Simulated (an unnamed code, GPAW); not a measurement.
## Bands by layer and vacuum level of the (110) face of zinc-blende SiC (16-atom slab)

Aim: the bands that angle-resolved photoemission would see on the (110) face of zinc-blende SiC (16-atom slab), and the vacuum level.

Calculated with the unnamed code and GPAW 26.7.0; DFT, PBE, plane-wave PAW, default files, scalar-relativistic, in the first sound run; inputs show where later runs differ.

Report form: the programs' logs are mostly left out.

### Step 1. Set-up

It takes space group F-43m (No. 216, cubic). Conventional cell: a = 4.358 Å, b = 4.358 Å, c = 4.358 Å, α = 90.00°, β = 90.00°, γ = 90.00°. Si has 4 C at 1.89 Å nearest. C has 4 Si at 1.89 Å nearest. Farther neighbours are not listed.

### Step 2. The crystal that the slab is cut from

The crystal itself, as given and without relaxation, is the reference for what the surface changes.

File input.yaml:

```yaml
crystal:
  lattice:
    - [0.0, 2.179, 2.179]
    - [2.179, 0.0, 2.179]
    - [2.179, 2.179, 0.0]
  atoms:
    - { symbol: Si, position: [0.0, 0.0, 0.0] }
    - { symbol: C, position: [0.75, 0.75, 0.75] }
kpoints:
  mp_grid: { grid: [16, 16, 16] }
scf:
  occupations: { method: fermi_dirac, width: 0.05 }
  n_extra_bands: 12
hamiltonian:
  xc: pbe
  pseudopotentials: { kind: paw }
output:
  forces: true
  stress: true
  dos:
    projected: true
    de: 0.05
    e_range: [-30, 12]
    nscf_kmesh: { grid: [22, 22, 22] }
```

Launch:

```sh
$ dft run input.yaml --threads 8 --pin off --max-ram 24576MiB --backend cpu --events-out ev --progress --plain --runs-dir out
```

Run time: 1.6 s. Hardware: 8 threads of Arm Neoverse V2, shared host; peak memory 0.35 GiB; 11 s of CPU time.

Numbers from this step:

* free energy: -887.1571 eV
* Fermi energy: 10.21 eV
* symmetry operations: 24
* pressure: 3.268 GPa
* gap on the k-mesh: 1.360 eV
* zero of energy: valence-band maximum
* share of occupied states in no projected shell: 0.0089 of the occupied states in the window

Recipe: projected DOS times atomic cross section and asymmetry factor (unpolarised light, 54.7° from the beam), occupied states only, Fermi edge at 77 K, a Lorentzian width of 0.05 eV growing by 0 eV per eV of binding energy, and a resolution of 0.3 eV. Curves are cut 10 eV under the photon energy, above any shell that the free atom's threshold puts out of reach, or at the lower edge of the window: 11.2 eV at 21.2 eV, 16.9 eV at 40.8 eV, 16.9 eV at 1253.6 eV, 16.9 eV at 1486.7 eV and 16.9 eV at 5950 eV. Matrix elements of the solid and inelastic losses aren't modelled, nor non-dipole terms, which matter above 3 keV.

Share of each shell in the spectrum's area (%), by photon energy:

| shell | 21.2 eV | 40.8 eV | 1253.6 eV | 1486.7 eV | 5950 eV |
| --- | --- | --- | --- | --- | --- |
| Si 3s | 0.7 | 4.1 | 42.5 | 45.5 | 66.3 |
| Si 3p | 2.3 | 6.8 | 18.4 | 16.9 | 6.8 |
| C 2s | 3.1 | 14.9 | 34.9 | 34.1 | 26.2 |
| C 2p | 94.0 | 74.2 | 4.2 | 3.5 | 0.7 |

At this lattice the functional leaves a pressure of 3.3 GPa, which widens the bands against the functional's own equilibrium.

### Step 3. Relaxing the atoms

System of this step: SiC. The cell holds 16 atoms: 8 C and 8 Si. Cell: a = 4.358 Å, b = 3.082 Å, c = 23.785 Å, α = 90.0°, β = 90.0°, γ = 90.0°. It derives from SiC. How the cell was made: stoichiometric; both faces alike. Regions: L1, 2 atoms (1 Si and 1 C); L2, 2 atoms (1 Si and 1 C); L3, 2 atoms (1 Si and 1 C); mid, 4 atoms (2 C and 2 Si); rest, 6 atoms (3 C and 3 Si). Vacuum lies along c.

The cut or typed positions aren't at rest, and spectra shift with geometry, so the relaxation comes first. 4 atoms are held to stand for the bulk.

File input.yaml:

```yaml
crystal:
  lattice:
    - [4.358, 0.0, 0.0]
    - [0.0, 3.0815713524, 0.0]
    - [0.0, 0.0, 23.7854997334]
  atoms:
    - { symbol: C, position: [0.75, 0.5, 0.726724262] }
    - { symbol: Si, position: [1.0, 0.0, 0.726724262] }
    - { symbol: C, position: [0.25, 0.0, 0.661945901] }
    - { symbol: Si, position: [0.5, 0.5, 0.661945901] }
    - { symbol: C, position: [0.75, 0.5, 0.597167541] }
    - { symbol: Si, position: [1.0, 0.0, 0.597167541] }
    - { symbol: C, position: [0.25, 0.0, 0.53238918] }
    - { symbol: Si, position: [0.5, 0.5, 0.53238918] }
    - { symbol: Si, position: [1.0, 0.0, 0.46761082] }
    - { symbol: C, position: [0.75, 0.5, 0.46761082] }
    - { symbol: C, position: [0.25, 0.0, 0.402832459] }
    - { symbol: Si, position: [0.5, 0.5, 0.402832459] }
    - { symbol: C, position: [0.75, 0.5, 0.338054099] }
    - { symbol: Si, position: [1.0, 0.0, 0.338054099] }
    - { symbol: C, position: [0.25, 0.0, 0.273275738] }
    - { symbol: Si, position: [0.5, 0.5, 0.273275738] }
kpoints:
  mp_grid: { grid: [8, 10, 1] }
scf:
  occupations: { method: fermi_dirac, width: 0.05 }
  n_extra_bands: 13
hamiltonian:
  xc: pbe
  pseudopotentials: { kind: paw }
output:
  forces: true
  write_potential: true
  volumetric_format: []
relax:
  f_tol: 0.03
  max_steps: 45
  constraints: [{ sites: [6, 7, 8, 9] }]
```

Run time: 26 s. Hardware: 8 threads; peak memory 1 GiB; 3.4 min of CPU time.

Step by step:

| step | energy less that of the first step (eV) | largest force component (eV/Å) |
| --- | --- | --- |
| 1 | 0.0000 | 2.8503 |
| 2 | -0.9196 | 1.5322 |
| 3 | -1.2114 | 0.6073 |
| 4 | -1.2397 | 0.0995 |
| 5 | -1.2409 | 0.0242 |

Forces are held to the 4 operations that the run works with; a distortion that breaks them can't arise in this run.

The atoms that moved most (Å):

| atom | dx | dy | dz | length |
| --- | --- | --- | --- | --- |
| Si16 | -0.216 | 0.000 | 0.218 | 0.307 |
| Si2 | -0.216 | 0.000 | -0.218 | 0.307 |
| Si4 | 0.002 | 0.000 | 0.073 | 0.073 |
| Si14 | 0.002 | 0.000 | -0.073 | 0.073 |
| C3 | 0.023 | 0.000 | 0.033 | 0.040 |
| C13 | 0.023 | 0.000 | -0.033 | 0.040 |
| C1 | 0.016 | 0.000 | 0.029 | 0.034 |
| C15 | 0.016 | 0.000 | -0.029 | 0.034 |

This step gave:

```
free energy                                                         : -7092.3373 eV
energy at zero smearing                                             : -7092.3368 eV
smearing term TS                                                    : 0.001149 eV
Fermi energy                                                        : 2.697 eV
symmetry operations                                                 : 4
gap on the k-mesh                                                   : 0.3916 eV
ionisation potential, upper face                                    : 5.544 eV
upper vacuum level less the lowest empty level (Kohn–Sham affinity) : 5.152 eV
ionisation potential, lower face                                    : 5.544 eV
```

The relaxation ends 78 meV an atom lower, with a largest force component of 0.024 eV/Å on the free atoms.

### Step 4. Bands by layer

The main run: bands along the zone's path, each state's share in the top and middle regions, the DOS and the planar potential.

File input.yaml:

```yaml
crystal:
  lattice:
    - [4.358, 0.0, 0.0]
    - [0.0, 3.0815713524, 0.0]
    - [0.0, 0.0, 23.7854997334]
  atoms:
    - { symbol: C, position: [0.7537475586, 0.5, 0.7279634862] }
    - { symbol: Si, position: [0.9504869673, 0.0, 0.7175630412] }
    - { symbol: C, position: [0.2551916561, 0.0, 0.6633354228] }
    - { symbol: Si, position: [0.5005540889, 0.5, 0.6650096769] }
    - { symbol: C, position: [0.7468215402, 0.5, 0.5977002488] }
    - { symbol: Si, position: [0.9977195048, 0.0, 0.597107424] }
    - { symbol: C, position: [0.25, 0.0, 0.53238918] }
    - { symbol: Si, position: [0.5, 0.5, 0.53238918] }
    - { symbol: Si, position: [1.0, 0.0, 0.46761082] }
    - { symbol: C, position: [0.75, 0.5, 0.46761082] }
    - { symbol: C, position: [0.2468215402, 0.0, 0.4022997512] }
    - { symbol: Si, position: [0.4977195048, 0.5, 0.402892576] }
    - { symbol: C, position: [0.7551916561, 0.5, 0.3366645772] }
    - { symbol: Si, position: [1.0005540889, 0.0, 0.3349903231] }
    - { symbol: C, position: [0.2537475586, 0.0, 0.2720365138] }
    - { symbol: Si, position: [0.4504869673, 0.5, 0.2824369588] }
kpoints:
  mp_grid: { grid: [10, 12, 1] }
scf:
  occupations: { method: fermi_dirac, width: 0.05 }
  n_extra_bands: 13
hamiltonian:
  xc: pbe
  pseudopotentials: { kind: paw }
output:
  forces: true
  write_potential: true
  volumetric_format: []
  dos:
    projected: true
    de: 0.05
    e_range: [-30, 12]
    method: { smearing: { sigma: 0.15, scheme: gaussian } }
  eigenstates:
    kpoints:
      - [0.5, 0.0, 0.0]
      - [0.4375, 0.0, 0.0]
      - [0.375, 0.0, 0.0]
      - [0.3125, 0.0, 0.0]
      - [0.25, 0.0, 0.0]
      - [0.1875, 0.0, 0.0]
      # [... 28 more points ...]
      - [0.5, 0.1, 0.0]
      - [0.5, 0.05, 0.0]
    e_range: [-8.0, 4.0]
    unfold:
      supercell_matrix: [[1, 0, 0], [0, 1, 0], [0, 0, 1]]
      layers:
        axis: 3
        edges: [0.103867, 0.369482, 0.402553, 0.597447, 0.630517, 0.896132]
```

Elapsed: 20 s, on 8 threads; peak memory 1.3 GiB.

This step gave:

| Quantity | Value |
| --- | --- |
| free energy | -7092.3380 eV |
| energy at zero smearing | -7092.3375 eV |
| smearing term TS | 9.89e-4 eV |
| Fermi energy | 2.705 eV |
| gap on the k-mesh | 0.3925 eV |
| share of occupied states in no projected shell | 0.0111 of the occupied states in the window |

A(k,E), total over k along the path and E. Zero: valence-band maximum.

Ten even steps from '_' (0.1 eV⁻¹) to '@' (13.1 eV⁻¹), each cell a mean:
```
__________......__..__________..__....________..::::::::..________________
______________________________....__________::..__________________________
________________________________....____::::______________________________
__________________________________..::::__________________________________
__________..........________________::::::::::::::::::::::::::::::::..____
::::::::::::--====--::::::::..::::::....__________________________....::::
________::----::::::::____......__________________________________________
::::==**++==--------==::....__________________________________....::::::::
%%%%**--::::::....::::==..__......____________..::--::--==--==++******%%%%
@@**==--::::............::::..____..::::::::::----------::--::--::..==**@@
::++----------::....::::--::==----::....::::--==------::::::==--::--++++::
____======::::------::----==::==::::::::::::--....____....::______--==____
__....::..--::--==----::::--::::++--==--::++----------::--::____::--..____
::____..--..--::..::--::::::==::--**++==++----::------::::..::::==::__::::
__....__..::........::::::::::--::::--==++==::________..______----__::____
__________::____::::..--..------....----..::==++------::::..::--__::______
::..__....__::::....::--==::::::--::__________..::----..__----__....::::::
__..::______..::..::....::--..::--____________________..::..____--::..____
______..__..____....______..--....::__________________________--..________
________::______..........____..__..++--____________________--==..________
::::::::........__________....__..--::==++..____________..----....::::::::
__________..............::::------::....--++--..::::::::======____________
```
Columns: k along the path (Å⁻¹) from 0 to 3.48 (not evenly spaced); rows upwards: E (eV) from -7.46 to 1.75.

A(k,E), top over k along the path and E. Zero: valence-band maximum.

Ten even steps from '_' (0.03 eV⁻¹) to '@' (3.46 eV⁻¹), each cell a mean:
```
__________....____..________..::____..________::======--..________________
______________________________..::__________==::__________________________
________________________________::::__..--==______________________________
__________________________________::==--..________________________________
____............::..______________..----==========================--::..__
======----------==----====--::--==--......______________________....--====
________..::--::::::..____..::..__________________________________________
....::==++------------......____________________________________..........
******==::::::......::::______....____________....::..::--::----======++**
@@##++--::..............::..______..::::::::::::::::::::..--::::....--**@@
--++==----==--::....::::--::------::....::--::--------::--::----::::==**--
____--====::----====::--==--::----------::::--....____......______::==____
__..__::..--::--====--::::==::::--::::::::--::------------::____..==..____
::____..--::--::..::------::==..::--::----------------::....--::----__::::
__....____..........::::::::::::....::::==::..________________::--__::____
__________..____......--..::----..::----..::----::::::::::....--__::______
::..__....__::::......::==::::::--::____________........__----__::..::::::
....::______............::--..::::______________________....____--::......
__________..______________..::....::__________________________==..________
________..______..........____..__..==--____________________==--::________
--::::--::....____________....__..::----==..______________----::..::------
__________::............::::------::..::==++==........::==----____________
```
Columns: k along the path (Å⁻¹) from 0 to 3.48 (not evenly spaced); rows upwards: E (eV) from -7.46 to 1.75.

A(k,E), middle over k along the path and E. Zero: valence-band maximum.

Values in eV⁻¹, 12 rows by 16 columns, each cell a mean:
```
0.02 0.05 0.43 0.55 0.22 0.03 0.22 0.55 0.39 0.13 0.13 0.09 0.04 0.02 0.02 0.02
0.03 0.04 0.06 0.08 0.05 0.03 0.05 0.33 0.36 0.16 0.03 0.03 0.03 0.02 0.02 0.03
0.20 0.30 0.45 0.84 0.40 0.10 0.06 0.16 0.19 0.16 0.18 0.19 0.18 0.14 0.14 0.18
0.29 0.96 1.93 1.38 1.19 0.32 0.22 0.09 0.05 0.05 0.06 0.08 0.08 0.13 0.20 0.24
4.02 2.93 1.58 1.61 1.93 1.45 0.64 0.35 0.13 0.28 0.87 1.26 1.75 2.25 3.15 3.87
2.61 1.60 1.35 1.00 0.92 1.62 1.23 0.85 1.10 1.61 2.14 1.82 1.25 1.79 1.50 2.79
0.55 1.60 1.23 1.53 1.35 1.41 1.72 1.75 1.55 1.98 0.94 0.81 1.21 0.36 1.45 0.36
0.71 0.91 1.17 0.67 0.98 1.20 1.92 2.96 3.39 1.58 0.78 0.84 0.85 1.48 1.19 0.94
0.21 0.20 0.83 0.80 1.10 1.54 1.85 1.04 1.10 1.78 2.13 1.39 0.86 1.20 0.60 0.21
0.75 0.60 0.39 1.22 1.21 1.46 1.07 1.09 0.12 0.10 0.35 1.01 1.16 0.51 1.04 0.75
0.13 0.42 0.35 0.62 0.70 0.61 0.65 0.89 1.15 0.10 0.06 0.07 0.17 1.18 0.37 0.11
0.55 0.48 0.80 0.53 0.50 0.74 1.15 1.14 1.47 1.46 0.75 0.92 1.69 1.29 0.36 0.56
```
Columns: k along the path (Å⁻¹) from 0 to 3.48 (not evenly spaced); rows upwards: E (eV) from -7.46 to 1.75.

Peaks of A(k,E) at the labelled points: for each region the eleven nearest the zero at most, each over 6 % of that point's highest, and the highest may be left out; weight and spread sum the levels within three half widths or 0.3 eV, so near peaks share levels. Peaks of the spectral function, the first 40 of 112 rows:

| point | weight on | E (eV) | A (1/eV) | weight near the peak | rms spread of levels (eV) |
| --- | --- | --- | --- | --- | --- |
| X | total | -6.94 | 7.944 | 2 | 0 |
| X | total | -5.34 | 8.03 | 2 | 0 |
| X | total | -3.96 | 8.059 | 2 | 0 |
| X | total | -2.44 | 11.66 | 6 | 0.085 |
| X | total | -2.28 | 17.81 | 8 | 0.139 |
| X | total | -2.06 | 13.37 | 8 | 0.145 |
| X | total | -1.94 | 12.99 | 6 | 0.139 |
| X | total | -1.7 | 13.19 | 6 | 0.131 |
| X | total | -0.44 | 8.118 | 2 | 0 |
| X | top | -6.94 | 2.382 | 0.6 | 0 |
| X | top | -5.34 | 2.34 | 0.583 | 0 |
| X | top | -3.96 | 1.875 | 0.464 | 0 |
| X | top | -2.44 | 3.602 | 1.711 | 0.089 |
| X | top | -2.28 | 4.663 | 2.177 | 0.14 |
| X | top | -2.04 | 3.27 | 2.08 | 0.147 |
| X | top | -1.94 | 3.343 | 1.264 | 0.116 |
| X | top | -1.72 | 1.703 | 0.994 | 0.132 |
| X | top | -0.44 | 3.506 | 0.873 | 0 |
| X | middle | -6.94 | 2.042 | 0.513 | 0 |
| X | middle | -5.34 | 2.764 | 0.688 | 0 |
| X | middle | -3.96 | 3.278 | 0.815 | 0 |
| X | middle | -2.28 | 6.792 | 2.765 | 0.129 |
| X | middle | -2.06 | 5.038 | 2.977 | 0.141 |
| X | middle | -1.94 | 4.709 | 2.612 | 0.147 |
| X | middle | -1.7 | 7.41 | 2.982 | 0.115 |
| X | middle | -0.44 | 0.647 | 0.144 | 0 |
| Γ | total | -3.08 | 5.581 | 4 | 0.194 |
| Γ | total | -2.86 | 8.758 | 3 | 0.109 |
| Γ | total | -2.14 | 4.381 | 1 | 0 |
| Γ | total | -1.48 | 10.14 | 3 | 0.041 |
| Γ | total | -1.04 | 4.742 | 1 | 0 |
| Γ | total | -0.66 | 5.685 | 3 | 0.099 |
| Γ | total | -0.48 | 7.728 | 4 | 0.152 |
| Γ | total | -0.26 | 5.265 | 3 | 0.109 |
| Γ | total | 1.36 | 4.1 | 1 | 0 |
| Γ | top | -2.86 | 2.323 | 0.82 | 0.111 |
| Γ | top | -2.14 | 0.941 | 0.21 | 0 |
| Γ | top | -1.48 | 2.342 | 0.664 | 0.038 |
| Γ | top | -1.04 | 1.565 | 0.35 | 0 |
| Γ | top | -0.68 | 1.304 | 0.701 | 0.109 |

The DOS has structure finer than the step of the table below, so its rows give means over 1 eV, whole bins alone (the curve runs from -17.5 to 5.67 eV). Peaks (eV: height): total -7.5: 8.65, -3.8: 9.25, -2.9: 9.45, -0.3: 8.08; C 2p -7.5: 4.23, -3.8: 5.47, -2.8: 6.16, -0.3: 6.63; Si 3p -3.8: 2.88, -2.9: 2.78, 2.4: 2.95, 4.9: 2.08; C 2s -11.9: 2.78, -11.4: 2.59, -10.9: 2.64, -6.8: 0.632; Si 3s -11.9: 1.14, -7.5: 2.64, 2.4: 0.430, 4.9: 0.863.

DOS against E, zero at the valence-band maximum; means over each step; values in states/eV/cell:

| E (eV) | total | C 2p | Si 3p | C 2s | Si 3s |
| --- | --- | --- | --- | --- | --- |
| -17 | 0 | 0 | 0 | 0 | 0 |
| -16 | 0.147 | 0.00356 | 0.0126 | 0.0573 | 0.0723 |
| -15 | 1.27 | 0.0721 | 0.243 | 0.457 | 0.491 |
| -14 | 2.20 | 0.178 | 0.559 | 0.786 | 0.663 |
| -13 | 3.13 | 0.260 | 0.851 | 1.23 | 0.767 |
| -12 | 4.81 | 0.313 | 1.36 | 2.21 | 0.902 |
| -11 | 4.30 | 0.171 | 1.45 | 2.29 | 0.353 |
| -10 | 0.155 | 0.00319 | 0.0577 | 0.0898 | 0.00341 |
| -9 | 0.342 | 0.159 | 0.0998 | 0.0117 | 0.0693 |
| -8 | 4.61 | 2.24 | 0.879 | 0.240 | 1.23 |
| -7 | 5.15 | 2.45 | 0.908 | 0.519 | 1.24 |
| -6 | 3.14 | 1.59 | 0.780 | 0.354 | 0.386 |
| -5 | 5.55 | 3.04 | 1.71 | 0.338 | 0.411 |
| -4 | 7.10 | 4.17 | 2.17 | 0.314 | 0.369 |
| -3 | 8.34 | 5.39 | 2.42 | 0.192 | 0.231 |
| -2 | 7.76 | 5.57 | 1.82 | 0.121 | 0.116 |
| -1 | 2.82 | 2.19 | 0.448 | 0.0698 | 0.0331 |
| 0 | 3.23 | 2.59 | 0.295 | 0.199 | 0.0217 |
| 1 | 0.691 | 0.138 | 0.426 | 0.0555 | 0.0283 |
| 2 | 3.14 | 0.587 | 1.83 | 0.265 | 0.230 |
| 3 | 2.85 | 0.471 | 1.32 | 0.383 | 0.247 |
| 4 | 4.03 | 0.837 | 1.50 | 0.438 | 0.340 |
| 5 | 5.26 | 0.993 | 1.62 | 0.438 | 0.715 |

(Part 1 of 3 ends here.)

[Logs are printed without paths, hosts, clocks, repeated set-up lines and the standing remarks that a program may print on its own settings, such as how far it seeks lower states.]

[Hosts, paths, dates, database ids (printed as entryN), source tags and the programs' standing remarks are cut or masked in the printed files.]

[Maps of the electrostatic potential energy from the unnamed code leave out the sawtooth potential of an applied field or a dipole correction, so their vacuum need not be flat; work functions include it.]
